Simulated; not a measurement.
# GePt (Pnma): Migdal–Eliashberg transition temperature

Wanted: λ, ω_log and Tc of GePt (Pnma). The cell shown first is a relaxed one, from steps not shown here.

Main program and level: unnamed code; DFT PBE, scalar-relativistic, plane waves, PAW; PAW set soft_1.

**What experiment says.**

“Strong Electron-Phonon Coupling Superconductivity Induced by a Low-lying Phonon in IrGe” (2018, arxiv:1803.07238) quotes from earlier work for PtGe (bulk crystal): superconducting transition temperature (previously reported Tc) 0.4 K.

Most raw output is cut from this account.

### 1. The cell after earlier relaxation steps

Symmetry: Pnma, No. 62, orthorhombic system. The conventional cell has a = 5.811 Å, b = 3.768 Å, c = 6.163 Å, α = 90.00°, β = 90.00°, γ = 90.00°. Ge has 6 Pt at 2.51 to 2.71 Å nearest. Pt has 6 Ge at 2.51 to 2.71 Å nearest. Farther neighbours are not listed.

### 2. Coupling and resistivity: q 1×2×1, k 4×6×4, scattering 8×8×8

The run that gives the couplings also evaluates McMillan's and Allen and Dynes's formulas and, where asked, the Eliashberg equations, over a range of μ*.

input.yaml

```yaml
crystal:
  lattice:
    - [5.8106295347, 0.0, 0.0]
    - [0.0, 3.7683644661, 0.0]
    - [0.0, 0.0, 6.1629491681]
  atoms:
    - { symbol: Ge, position: [0.1862134375, 0.25, 0.5891373902] }
    - { symbol: Ge, position: [0.3137865625, 0.75, 0.0891373902] }
    - { symbol: Ge, position: [0.6862134375, 0.25, 0.9108626098] }
    - { symbol: Ge, position: [0.8137865625, 0.75, 0.4108626098] }
    - { symbol: Pt, position: [0.9979138788, 0.25, 0.1921197681] }
    - { symbol: Pt, position: [0.5020861212, 0.75, 0.6921197681] }
    - { symbol: Pt, position: [0.4979138788, 0.25, 0.3078802319] }
    - { symbol: Pt, position: [0.0020861212, 0.75, 0.8078802319] }
kpoints:
  mp_grid: { grid: [4, 6, 4] }
hamiltonian:
  xc: pbe
  pseudopotentials: { kind: paw, paw: { folder: soft_1 } }
scf:
  occupations: { method: methfessel_paxton, width: 0.2 }
output:
  eigenvalues: true
phonons:
  method: dfpt
  qmesh: [1, 2, 1]
  temperatures: { t_max: 1000, t_step: 50 }
  qpath:
    path:
      - [[0.0, 0.0, 0.0], [0.5, 0.0, 0.0], [0.5, 0.5, 0.0], [0.0, 0.5, 0.0], [0.0, 0.0, 0.0], [0.0, 0.0, 0.5], [0.5, 0.0, 0.5], [0.5, 0.5, 0.5], [0.0, 0.5, 0.5], [0.0, 0.0, 0.5]]
      - [[0.5, 0.0, 0.0], [0.5, 0.0, 0.5]]
      - [[0.0, 0.5, 0.0], [0.0, 0.5, 0.5]]
      - [[0.5, 0.5, 0.0], [0.5, 0.5, 0.5]]
    npoints: 10
  electrical_resistivity:
    mesh: [8, 8, 8]
    temperatures: [20.0, 50.0, 80.0, 100.0, 150.0, 200.0, 273.0, 300.0, 400.0, 500.0, 600.0, 800.0]
  superconductivity: { mesh: [8, 8, 8] }
```

Run with:

```
dft run input.yaml --threads 8 --pin off --max-ram 20480MiB --backend cpu --events-out ev --progress --plain --runs-dir out
```

Run time: 3.3 min. Hardware: 8 threads of Arm Neoverse V2, shared host; peak memory 2.1 GiB.

Numbers from this step:

```
volume per atom                                                                : 16.87 Å³/atom
metallic on mesh                                                               : yes
gap on the k-mesh                                                              : 0 eV
zero-point energy                                                              : 0.1969 eV/cell
share of imaginary modes in the plain interpolation between solved wavevectors : 0
highest frequency, solved or plainly interpolated                              : 240.8 cm⁻¹
Debye temperature (second moment)                                              : 269 K
resistivity at 300 K                                                           : 24.72 μΩ cm, mean of the axes
coupling constant λ                                                            : 0.365
density of states at the Fermi level                                           : 1.108 states/eV a spin and cell
log mean phonon energy ħω_log                                                  : 10.25 meV
transport coupling constant λ_tr                                               : 0.439, 0.3548, 0.3756 (xx, yy, zz)
Drude plasma energy                                                            : 3.987, 4.91, 4.185 eV (xx, yy, zz)
resistivity times mean free path                                               : 20.49, 15.12, 19.11 × 10⁻¹⁶ Ω m² (xx, yy, zz)
second-moment phonon energy ħω₂                                                : 12.54 meV
```

An empty cell: under 1 mK by a formula, or no transition down to the floor of the Eliashberg search. Transition temperatures:

```
  μ*  McMillan Tc (K)  Allen–Dynes Tc (K)  isotropic Fermi-surface Tc (K)  isotropic full bandwidth Tc (K)  anisotropic Fermi-surface Tc (K)  anisotropic full bandwidth Tc (K)  anisotropic narrow window Tc (K)
0.08            0.485               0.493                           0.445                            0.445                             0.509                              0.509                             0.509
 0.1            0.283               0.287                           0.253                            0.253                             0.304                              0.304                             0.304
0.12            0.146               0.148                           0.129                            0.129                             0.166                              0.167                             0.167
0.13           0.0993               0.101                               -                                -                             0.118                              0.119                             0.118
0.14           0.0641              0.0648                               -                                -                                 -                                  -                                 -
0.16            0.022              0.0223                               -                                -                                 -                                  -                                 -
 0.2                -                   -                               -                                -                                 -                                  -                                 -
```

### 3. Electron–phonon run: scattering mesh 12×16×8

The next rung changes the scattering mesh, which samples the Fermi surface.

input.yaml: that of step 2 with these lines changed.

```diff
@@ -35,4 +35,4 @@
   electrical_resistivity:
-    mesh: [8, 8, 8]
+    mesh: [12, 16, 8]
     temperatures: [20.0, 50.0, 80.0, 100.0, 150.0, 200.0, 273.0, 300.0, 400.0, 500.0, 600.0, 800.0]
-  superconductivity: { mesh: [8, 8, 8] }
+  superconductivity: { mesh: [12, 16, 8] }
```

The job ended after 4.8 min (8 threads; peak memory 3.8 GiB; 36 min of CPU time).

This step gave:

```yaml
resistivity_at_300_k: 25.1 μΩ cm, mean of the axes
coupling_constant_lambda: 0.3588
density_of_states_at_the_fermi_level: 1.067 states/eV a spin and cell
log_mean_phonon_energy_omega_log: 10.21 meV
transport_coupling_constant_lambda_tr: 0.4322, 0.3572, 0.3661 (xx, yy, zz)
drude_plasma_energy: 4.029, 4.663, 4.069 eV (xx, yy, zz)
resistivity_times_mean_free_path: 19.65, 16.49, 20.5 × 10⁻¹⁶ Ω m² (xx, yy, zz)
second_moment_phonon_energy_omega: 12.47 meV
```

An empty cell: under 1 mK by a formula, or no transition down to the floor of the Eliashberg search. Transition temperatures:

```
  μ*  McMillan Tc (K)  Allen–Dynes Tc (K)  isotropic Fermi-surface Tc (K)  isotropic full bandwidth Tc (K)  anisotropic Fermi-surface Tc (K)  anisotropic full bandwidth Tc (K)  anisotropic narrow window Tc (K)
0.08             0.44               0.446                           0.404                            0.404                             0.464                              0.464                             0.464
 0.1            0.251               0.255                           0.225                            0.225                             0.272                              0.273                             0.273
0.12            0.126               0.128                           0.111                            0.111                             0.146                              0.146                             0.146
0.13            0.084               0.085                               -                                -                             0.102                              0.102                             0.102
0.14            0.053              0.0536                               -                                -                                 -                                  -                                 -
0.16           0.0171              0.0173                               -                                -                                 -                                  -                                 -
 0.2                -                   -                               -                                -                                 -                                  -                                 -
```

The Eliashberg function α²F has structure finer than the step of the table below, so its rows give means over 1 meV, whole bins alone (the curve runs from 0.117 to 29.7 meV). Peaks (meV: height): α²F 8.0: 0.225, 9.0: 0.233, 11.3: 0.199, 13.2: 0.263, 15.7: 0.0847, 24.1: 0.0565, 27.4: 0.084; α²F tr 8.0: 0.233, 8.7: 0.240, 13.2: 0.299, 15.7: 0.0872, 22.7: 0.0602, 27.4: 0.0836.

Table of Eliashberg function α²F by phonon energy; means over each step:

```
phonon energy (meV)      α²F   α²F tr
                  1   1.1e-4   4.4e-5
                  2  0.00111   7.0e-4
                  3  0.00377  0.00318
                  4   0.0129   0.0133
                  5   0.0443   0.0538
                  6   0.0552   0.0671
                  7   0.0931   0.0996
                  8    0.189    0.199
                  9    0.204    0.214
                 10    0.129    0.140
                 11    0.164    0.177
                 12    0.179    0.186
                 13    0.226    0.253
                 14    0.113    0.127
                 15   0.0351   0.0364
                 16   0.0777   0.0807
                 17   0.0390   0.0411
                 18   0.0256   0.0253
                 19   0.0275   0.0266
                 20   0.0223   0.0244
                 21   0.0255   0.0265
                 22   0.0332   0.0306
                 23   0.0489   0.0518
                 24   0.0507   0.0532
                 25   0.0406   0.0384
                 26   0.0295   0.0236
                 27   0.0627   0.0642
                 28   0.0589   0.0616
                 29   0.0299   0.0314
```

The Eliashberg function α²F has structure finer than the step of the table below, so its rows give means over 1 meV, whole bins alone (the curve runs from 0.117 to 29.7 meV). Peaks (meV: height): α²F 8.0: 0.225, 9.0: 0.233, 11.3: 0.199, 13.2: 0.263, 15.7: 0.0847, 24.1: 0.0565, 27.4: 0.084; Ge 8.0: 0.033, 12.0: 0.0353, 13.2: 0.0768, 16.4: 0.0513, 24.1: 0.0479, 27.4: 0.0715; Pt 8.0: 0.192, 9.0: 0.200, 11.3: 0.170, 13.4: 0.192.

Table of Eliashberg function α²F by phonon energy; means over each step:

```
phonon energy (meV)      α²F       Ge       Pt
                  1   1.1e-4   3.3e-5   1.0e-4
                  2  0.00111   3.1e-4   8.2e-4
                  3  0.00377   8.9e-4  0.00287
                  4   0.0129  0.00252   0.0104
                  5   0.0443  0.00682   0.0375
                  6   0.0552  0.00841   0.0468
                  7   0.0931   0.0129   0.0802
                  8    0.189   0.0265    0.162
                  9    0.204   0.0285    0.176
                 10    0.129   0.0161    0.113
                 11    0.164   0.0230    0.141
                 12    0.179   0.0317    0.147
                 13    0.226   0.0534    0.173
                 14    0.113   0.0263   0.0866
                 15   0.0351   0.0113   0.0237
                 16   0.0777   0.0459   0.0319
                 17   0.0390   0.0277   0.0114
                 18   0.0256   0.0228  0.00287
                 19   0.0275   0.0250  0.00258
                 20   0.0223   0.0200  0.00224
                 21   0.0255   0.0215  0.00399
                 22   0.0332   0.0282  0.00502
                 23   0.0489   0.0410  0.00791
                 24   0.0507   0.0432  0.00747
                 25   0.0406   0.0361  0.00453
                 26   0.0295   0.0262  0.00329
                 27   0.0627   0.0534  0.00932
                 28   0.0589   0.0516  0.00725
                 29   0.0299   0.0271  0.00288
```

Anisotropic full-bandwidth solution, weighted at the Fermi level. Gaps:

```
 mu*   T (K)  mean gap (meV)  5 % (meV)  95 % (meV)  mean Z
 0.1  0.0682          0.0392     0.0289      0.0522    1.36
 0.1   0.136          0.0372     0.0275      0.0496    1.36
 0.1   0.204          0.0298      0.022      0.0398    1.36
 0.1   0.245          0.0201     0.0149      0.0269    1.36
0.13  0.0255          0.0144    0.00989      0.0203    1.36
0.13  0.0511          0.0136    0.00936      0.0192    1.36
0.13  0.0766          0.0109    0.00749      0.0154    1.36
0.13   0.092          0.0073    0.00504      0.0104    1.36
```

Table of share of the Fermi-level states by lambda of a state:

```
lambda of a state  share of the Fermi-level states
            0.242                           2.0e-4
            0.255                           0.0051
            0.269                            0.033
            0.283                           0.0504
            0.297                           0.0557
            0.311                            0.144
            0.324                           0.0603
            0.338                           0.0561
            0.352                            0.147
            0.366                            0.110
            0.380                           0.0569
            0.394                           0.0947
            0.407                           0.0438
            0.421                           0.0375
            0.435                           0.0167
            0.449                           0.0325
            0.463                           0.0134
            0.476                           8.0e-4
            0.490                           0.0177
            0.504                           0.0161
            0.518                           0.0031
            0.532                                0
            0.545                           0.0018
            0.559                           0.0037
```

### 4. Outcome

| Item | Value |
| --- | --- |
| meshes | q 1×2×1, k 4×6×4, scattering 12×16×8 |
| coupling constant λ | 0.359 |
| log mean phonon energy ħω_log | 10.2 meV |
| Allen–Dynes Tc at μ* = 0.1 | 0.255 K |
| Allen–Dynes Tc at μ* = 0.13 | 0.085 K |
| anisotropic Eliashberg Tc at μ* = 0.1 | 0.273 K |
| anisotropic Eliashberg Tc at μ* = 0.13 | 0.102 K |

In the last run (PBE, q 1×2×1, k 4×6×4, scattering 12×16×8), with λ = 0.36 and ħω_log = 10.2 meV, Tc at μ* = 0.13 is 0.084 K by McMillan's formula, 0.085 K by Allen and Dynes's and 0.10 K by the anisotropic Eliashberg equations. Allen and Dynes's formula meets the measured 0.4 K at μ* near 0.08. Raising μ* from 0.10 to 0.16 lowers the Allen–Dynes value from 0.26 to 0.017 K. The mean gap at a quarter of Tc gives 2Δ/k_B Tc = 3.28, against 3.53 in weak-coupling theory. The gap spreads from 0.0099 to 0.020 meV over nine tenths of the Fermi surface. By the run's own test λ is not converged in the fine mesh: it moves by 1 % between the two finest, and by up to 7 % in the other runs. The run's transport test calls it not converged in the mesh; ρ(300 K) moves by 9 % in the component that moves most. λ of these runs moves by 1 to 7 % between their two finest meshes, and Tc by more, so small gaps between the runs or to the measured value rank nothing. These meshes are coarse. Over the runs, λ takes the values 0.365 and 0.359, in the order shown. The q mesh has one point along an axis, so branches along it are rough. No spin–orbit coupling, which matters for Pt. μ* is a typed number, phonons are harmonic, and spin fluctuations are left out; at μ* = 0.13 McMillan's formula turns 1 % in λ into about 9.8 % in Tc.

Computed beside measured:

```
                                                   quantity  measured  Allen–Dynes, PBE, q 1×2×1, fine 8×8×8  Eliashberg, PBE, q 1×2×1, fine 8×8×8  Allen–Dynes, PBE, q 1×2×1, fine 12×16×8  Eliashberg, PBE, q 1×2×1, fine 12×16×8
superconducting transition temperature (μ* = 0.13) (kelvin)       0.4                         0.10 (-74.8 %)                        0.12 (-70.2 %)                           0.09 (-78.8 %)                          0.10 (-74.5 %)
```

Measured values from arxiv:1803.07238 (2018).

**Verdict.** For the superconducting transition temperature, of the levels listed nearest comes Eliashberg, PBE, q 1×2×1, fine 8×8×8 (-70.2 %, a clear miss) and farthest Allen–Dynes, PBE, q 1×2×1, fine 12×16×8 (-78.8 %, a clear miss). Limits of convergence are named above.

[Logs are printed without paths, hosts, clocks, repeated set-up lines and the standing remarks that a program may print on its own settings, such as how far it seeks lower states.]

[Hosts, paths, dates, database ids (printed as entryN), source tags and the programs' standing remarks are cut or masked in the printed files.]
